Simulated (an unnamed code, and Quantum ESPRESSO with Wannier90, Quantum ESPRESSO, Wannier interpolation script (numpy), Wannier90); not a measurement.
# SiOs in the unnamed code and in Quantum ESPRESSO with Wannier90

Aim: run one cell of SiOs through two programs and see how far the Hall conductivities agree.

Main program and level: unnamed code, and Quantum ESPRESSO with Wannier90; PBE, plane waves, spinors with spin–orbit coupling; Wannier interpolation.

Most raw output is cut from this account.

## Step 1: The starting structure

The structure is cubic, space group Pm-3m (No. 221). Conventional cell: a = 2.938 Å, b = 2.938 Å, c = 2.938 Å, α = 90.00°, β = 90.00°, γ = 90.00°. Nearest to Si lie 8 Os at 2.54 Å. Nearest to Os lie 8 Si at 2.54 Å. Farther neighbours are not listed.

The cell is taken from the Materials Project. The cell comes from a database of computed structures and need not be a phase that has been made.

## Step 2: SCF on spinors, the unnamed code

Without spin–orbit coupling the spin Hall conductivity of a non-magnetic crystal vanishes, so the run uses two-component states. It also sets the energy scale for the windows of the Wannier step. A path through the zone is solved too, as a test for the model.

Contents of input.yaml:

```yaml
crystal:
  lattice:
    - [2.937789, 0.0, 0.0]
    - [0.0, 2.937789, 0.0]
    - [0.0, 0.0, 2.937789]
  atoms:
    - { symbol: Si, position: [0.5, 0.5, 0.5] }
    - { symbol: Os, position: [0.0, 0.0, 0.0] }
kpoints:
  mp_grid: { grid: [7, 7, 7] }
  band_path:
    path:
      - [0.0, 0.0, 0.0]
      - [0.0, 0.5, 0.0]
      - [0.5, 0.5, 0.0]
      - [0.0, 0.0, 0.0]
      - [0.5, 0.5, 0.5]
      - [0.0, 0.5, 0.0]
    npoints: 15
scf:
  occupations: { method: fermi_dirac, width: 0.05 }
  n_extra_bands: 16
  max_iter: 120
hamiltonian:
  xc: pbe
magnetization:
  noncollinear: true
  spin_orbit: true
output:
  write_bands: true
  eigenvalues: true
checkpoint:
  write: ck
basis:
  ecutwfc: "500 eV"
```

The run is started by

```console
$ dft run input.yaml --threads 2 --pin off --max-ram 6144MiB --backend cpu --events-out ev --progress --plain --runs-dir out
```

Elapsed: 5.3 s, on 2 threads of Arm Neoverse V2, shared host; peak memory 0.37 GiB.

This step gave:

```yaml
fermi_energy: 20.80 eV
```

The run, held to time reversal, converged; its Fermi energy lies at 20.80 eV on this program's zero.

## Step 3: Wannier functions

Hall sums need up to millions of k-points, far too many to solve directly. Wannier functions carry the Hamiltonian from a coarse mesh to any point. States in the frozen window are kept exactly on the mesh, and the wide outer window gives the s and p orbitals states to project on.

Trial orbitals: Si 3s, Si 3p, Os 6s, Os 6p and Os 5d (26 spinor functions). The windows are counted from the Fermi energy of the run before: outer to 45.8 eV above it, frozen to 3.0 eV.

input.yaml, the sections that differ from step 2:

```yaml
kpoints:
  mp_grid: { grid: [7, 7, 7] }
checkpoint:
  read: ck
output:
  wannier:
    kmesh: [5, 5, 5]
    projections:
      - { species: Si, l: s, shell: 3 }
      - { species: Si, l: p, shell: 3 }
      - { species: Os, l: s, shell: 6 }
      - { species: Os, l: p, shell: 6 }
      - { species: Os, l: d, shell: 5 }
    seedname: w
    disentanglement: { window: [6.53, 66.55], frozen_window: [6.53, 23.8] }
# crystal, scf, hamiltonian, magnetization, basis: as in step 2
```

Elapsed: 13 s, on 2 threads; peak memory 0.67 GiB; 24 s of CPU time.

The run wrote the overlaps, projections and energies for the next step.

## Step 4: Berry-phase sums

The spin Berry curvature peaks sharply where spin–orbit coupling splits states near the Fermi energy, so the sum is repeated on finer meshes, and a temperature smooths the occupation step.

A script picks the subspace from the projections, lowers the spread by a short descent, and takes spin and orbital operators from the orthonormalised projections. Pairs of states closer than 0.02 eV are damped in the spin and orbital sums (the key broadening serves the optics alone). Meshes are rounded to multiples of the Wannier mesh, and the results are averaged over the point group, which imposes its zeros and equalities. The tops of the windows are set anew from the energies on the Wannier mesh. 

Contents of berry.in:

```
seed = w
model = projections
fermi_energy = 20.79500
temperature = 100
threads = 2
electrons = 12
meshes = 35 35 35  70 70 70  105 105 105
reduce_mesh = true
outer_window = 6.53 65.84
frozen_window = 6.53 23.80
subspace_iterations = 15
spread_steps = 150
start = atomic
broadening = 0.05
bands_file = bands.tsv
path = 0 0 0  0 0.5 0  0.5 0.5 0  0 0 0  0.5 0.5 0.5  0 0.5 0
check_window = 1.5
```

The run is started by

```console
$ python berry.py berry.in
```

The job ended after 72 s (2 threads; peak memory 0.38 GiB; 2.2 min of CPU time).

Counting electrons on the dense mesh moves the Fermi energy by +93 meV from the typed one; the mesh and smearing of the self-consistent run and the miss of the model all enter. All sums of the script use the moved value.

The model follows the run's bands within 1.5 eV of the Fermi energy to 47 meV r.m.s. and 242 meV at worst, inside the 50 and 400 meV that were set as limits.

On the meshes from coarse to fine the spin Hall component z:xy at 100 K reads -281, -279 and -281 (hbar/e) S/cm. The last step changes it by under 1 %, so at the Fermi energy the sum has settled for this model.

T = 100 K, mesh [105, 105, 105]. Table of spin Hall conductivity, z:xy = x:yz = y:zx by shift of the Fermi energy, zero at the neutral filling:

```tsv
shift of the Fermi energy (eV)	spin Hall conductivity, z:xy = x:yz = y:zx ((hbar/e) S/cm)
-1.50	231
-1.35	246
-1.20	71.6
-1.05	32.7
-0.95	51.6
-0.80	65.3
-0.65	-10.8
-0.50	-70.8
-0.35	-156
-0.20	-351
-0.05	-316
0.00	-281
0.05	-172
0.20	-52.7
0.35	-50.6
0.50	-61.3
0.65	-73.6
0.80	-80.5
0.95	-80.4
1.05	-81.8
1.20	-76.4
1.35	-43.5
1.50	41.8
```

## Step 5: SCF on spinors, Quantum ESPRESSO

The second program starts from the same cell.

Contents of scf.in:

```
&control
  calculation = 'scf', prefix = 'w', outdir = './tmp', pseudo_dir = './pseudo'
/
&system
  ibrav = 0, nat = 2, ntyp = 2
  ecutwfc = 63
  occupations = 'smearing', smearing = 'mp', degauss = 0.009996
  nbnd = 37
  noncolin = .true., lspinorb = .true.
/
&electrons
  conv_thr = 1e-09, mixing_beta = 0.4, mixing_mode = 'plain', electron_maxstep = 100
/
CELL_PARAMETERS angstrom
 2.93778900 0.00000000 0.00000000
 0.00000000 2.93778900 0.00000000
 0.00000000 0.00000000 2.93778900
ATOMIC_SPECIES
 Si 1.0 Si.upf
 Os 1.0 Os.upf
ATOMIC_POSITIONS crystal
 Si 0.50000000 0.50000000 0.50000000
 Os 0.00000000 0.00000000 0.00000000
K_POINTS automatic
 9 9 9 0 0 0
```

The run is started by

```console
$ OMP_NUM_THREADS=1 mpirun -n 2 pw.x -nk 2 -in scf.in > scf.out
```

This step gave:

```yaml
fermi_energy: 20.94 eV
```

The run, held to time reversal, converged; its Fermi energy lies at 20.94 eV on this program's zero.

## Step 6: States on the Wannier mesh

This interface needs every point of a uniform mesh, without symmetry, and many empty states for the outer window.

Contents of nscf.in:

```
&control
  calculation = 'nscf', prefix = 'w', outdir = './tmp', pseudo_dir = './pseudo', verbosity = 'low'
/
&system
  ibrav = 0, nat = 2, ntyp = 2
  ecutwfc = 63
  occupations = 'smearing', smearing = 'mp', degauss = 0.009996
  nbnd = 62
  noncolin = .true., lspinorb = .true.
  nosym = .true., noinv = .true.
/
&electrons
  conv_thr = 1e-09, mixing_beta = 0.4, mixing_mode = 'plain', electron_maxstep = 100, diago_full_acc = .true.
/
CELL_PARAMETERS angstrom
 2.93778900 0.00000000 0.00000000
 0.00000000 2.93778900 0.00000000
 0.00000000 0.00000000 2.93778900
ATOMIC_SPECIES
 Si 1.0 Si.upf
 Os 1.0 Os.upf
ATOMIC_POSITIONS crystal
 Si 0.50000000 0.50000000 0.50000000
 Os 0.00000000 0.00000000 0.00000000
K_POINTS crystal
125
 0.0000000000 0.0000000000 0.0000000000 0.00800000
 0.0000000000 0.0000000000 0.2000000000 0.00800000
 0.0000000000 0.0000000000 0.4000000000 0.00800000
 ... (the rest of the uniform mesh)
```

The run is started by

```console
$ OMP_NUM_THREADS=1 mpirun -n 2 pw.x -nk 2 -in nscf.in > nscf.out
```

## Step 7: Overlaps, projections and spin matrices

Overlaps between neighbouring points give spreads and the position operator; the spin matrices serve the spin current.

Contents of pw2wan.in:

```
&inputpp
  outdir = './tmp', prefix = 'w', seedname = 'w'
  write_mmn = .true., write_amn = .true., write_spn = .true., spn_formatted = .true.
/
```

The run is started by

```console
$ OMP_NUM_THREADS=1 mpirun -n 2 pw2wannier90.x -in pw2wan.in > pw2wannier90.out
```

## Step 8: Wannier90

The subspace is chosen for smoothness across the zone with the frozen states kept; with no localisation steps the functions are the projections of the trial orbitals on that subspace.

Contents of w.win:

```
num_wann = 26
num_bands = 54
exclude_bands = 1-8
dis_win_max = 57.35
dis_froz_max = 23.94
dis_num_iter = 40
dis_conv_tol = 1e-7
dis_mix_ratio = 0.8
num_iter = 0
conv_tol = 1e-6
conv_window = 4
num_print_cycles = 50
guiding_centres = true
spinors = true
spn_formatted = true
write_u_matrices = true
begin projections
f=0.500000,0.500000,0.500000:s;p
f=0.000000,0.000000,0.000000:s;p;d
end projections
begin unit_cell_cart
ang
 2.93778900 0.00000000 0.00000000
 0.00000000 2.93778900 0.00000000
 0.00000000 0.00000000 2.93778900
end unit_cell_cart
begin atoms_frac
Si 0.50000000 0.50000000 0.50000000
Os 0.00000000 0.00000000 0.00000000
end atoms_frac
mp_grid = 5 5 5
begin kpoints
 0.0000000000 0.0000000000 0.0000000000
 0.0000000000 0.0000000000 0.2000000000
 0.0000000000 0.0000000000 0.4000000000
 ... (the rest of the uniform mesh)
end kpoints
```

The run is started by

```console
$ OMP_NUM_THREADS=1 mpirun -n 2 wannier90.x w > wannier90.out
```

Wannier90's subspace iteration was stopped at its cap, which is common practice; the check of the interpolation is the first test of the model.

Read from the output:

```yaml
gauge_invariant_spread: 22.68 Å²
diagonal_spread: 8.77e-4 Å²
off_diagonal_spread: 16.03 Å²
total_spread: 38.71 Å²
```

Interpolated by postw90 (geninterp) along a path through the zone, the model misses the run's bands near the Fermi energy by 23 meV r.m.s. (102 meV at most).

## Step 9: Berry-phase sums

The same sums are made on Wannier90's model.

A script takes Wannier90's subspace and gauge as they are, with no iterations of its own, and reads the exact spin matrices. Pairs of states closer than 0.02 eV are damped in the spin and orbital sums (the key broadening serves the optics alone). Meshes are rounded to multiples of the Wannier mesh, and the results are averaged over the point group, which imposes its zeros and equalities. The key l_leaves_out drops the listed p shells from the orbital operator. 

Contents of berry.in:

```
seed = w
model = wannier90
reduce_mesh = true
fermi_energy = 20.93575
temperature = 100
threads = 2
electrons = 12
meshes = 35 35 35  70 70 70  105 105 105
outer_window = 6.6 57.35
frozen_window = 6.6 23.94
l_leaves_out = 4  # p shells of the metals
broadening = 0.05
```

The run is started by

```console
$ python berry.py berry.in
```

Wall time 61 s (2 threads); peak memory 0.38 GiB.

Counting electrons on the dense mesh moves the Fermi energy by +76 meV from the typed one; the mesh and smearing of the self-consistent run and the miss of the model all enter. All sums of the script use the moved value.

The model follows the run's bands within 1.5 eV of the Fermi energy to 23 meV r.m.s. and 102 meV at worst, inside the 50 and 400 meV that were set as limits.

On the meshes from coarse to fine the spin Hall component z:xy at 100 K reads -286, -294 and -293 (hbar/e) S/cm. The last step changes it by under 1 %, so at the Fermi energy the sum has settled for this model.

## Step 10: The two chains compared

Potentials: PAW in the unnamed code, norm-conserving in Quantum ESPRESSO. Cutoffs 500 and 857.2 eV, self-consistent meshes 7×7×7 and 9×9×9, smearing 0.05 and 0.136 eV.

```tsv
quantity	unnamed code	Quantum ESPRESSO
spin Hall conductivity ((hbar/e) S/cm)	-281	-293
miss along the path near the Fermi energy, r.m.s. (eV)	0.04694	0.0234
```

The runs together, line z:xy. The spin Hall conductivity, z:xy by shift of the Fermi energy, zero at the neutral filling; values in (hbar/e) S/cm:

```tsv
shift of the Fermi energy (eV)	unnamed code	Quantum ESPRESSO
-1.50	231	223
-1.40	265	275
-1.35	246	268
-1.25	110	172
-1.20	71.6	123
-1.10	50	68.8
-1.00	47.8	50.6
-0.95	51.6	60.8
-0.85	83.6	84.8
-0.75	44.9	57.1
-0.70	15.7	41.3
-0.60	1.3	5.1
-0.55	-41.4	-4.6
-0.45	-96.7	-73.5
-0.35	-156	-143
-0.30	-225	-211
-0.20	-351	-340
-0.10	-334	-333
-0.05	-316	-319
0.00	-281	-293
0.05	-172	-199
0.10	-92.5	-113
0.20	-52.7	-64.9
0.30	-48.2	-62.1
0.35	-50.6	-63.5
0.45	-57.9	-70.6
0.55	-65.8	-79.7
0.60	-71.1	-85.3
0.70	-76.5	-93.2
0.75	-80.9	-96.5
0.85	-82.8	-102
0.95	-80.4	-108
1.00	-78.4	-110
1.10	-75.3	-112
1.20	-76.4	-113
1.25	-62.9	-112
1.35	-43.5	-104
1.40	-17.4	-94.7
1.50	41.8	-71.4
```

## Step 11: Size in conductance quanta

The volume an atom is 12.68 Å³, and its cube root, d = 2.33 Å, serves as a length scale. One conductance quantum over that length gives (e²/h)/d = 3.874×10⁻⁵ S / 2.33×10⁻⁸ cm = 1663 S/cm. The computed -293 (ħ/e) × S/cm is -0.18 of that. For a sample with a resistivity of 50 μΩ cm (σ = 2×10⁴ S/cm, a value assumed for the example) the spin Hall angle, θ = (2e/ħ) σ_s/σ, would be 2 × -293/20000 = -2.9 %; authors who leave out the factor 2 quote half of that.

## Step 12: Outcome

```json
{"spin Hall conductivity, the unnamed code": "-281 (hbar/e) S/cm", "spin Hall conductivity, Quantum ESPRESSO": "-293 (hbar/e) S/cm"}
```

**Reading.** The spin Hall conductivities, -281 and -293, differ by 4.1 % of the larger. Over the scan the two curves (z:xy) lie furthest apart at a shift of 1.50 eV (41.8 against -71.4), which is 32 % of the larger curve's peak. Both models are summed by one script on like meshes, so this tests the states and the Wannier functions, not the sum. The spin operators differ too: projected for the unnamed code, exact for Quantum ESPRESSO. postw90, at 0 K, on coarse meshes and at the typed Fermi energy (-76 meV from the one used above), gives a spin Hall component z:xy of -423 on 20×20×20; sums at 0 K on such meshes scatter, so these are rough checks. Only the intrinsic part is computed; wherever there are carriers, scattering adds side-jump and skew parts of either sign. The cell comes from a database of computed structures and need not be a phase that has been made.

[Logs and program files are shortened in this print: banners, set-up blocks, solver, clock and traceback lines can be left out without a mark of their own.]

[Logs are printed without paths, hosts, clocks, repeated set-up lines and the standing remarks that a program may print on its own settings, such as how far it seeks lower states.]

[Hosts, paths, dates, database ids (printed as entryN), source tags and the programs' standing remarks are cut or masked in the printed files.]

[Where a cell is said to come from a database of computed structures, the database is the Materials Project.]

[Lattice constants of own cells that a recipe calls measured were typed without a cited source.]

[This study's Quantum ESPRESSO runs used version 7.5.]
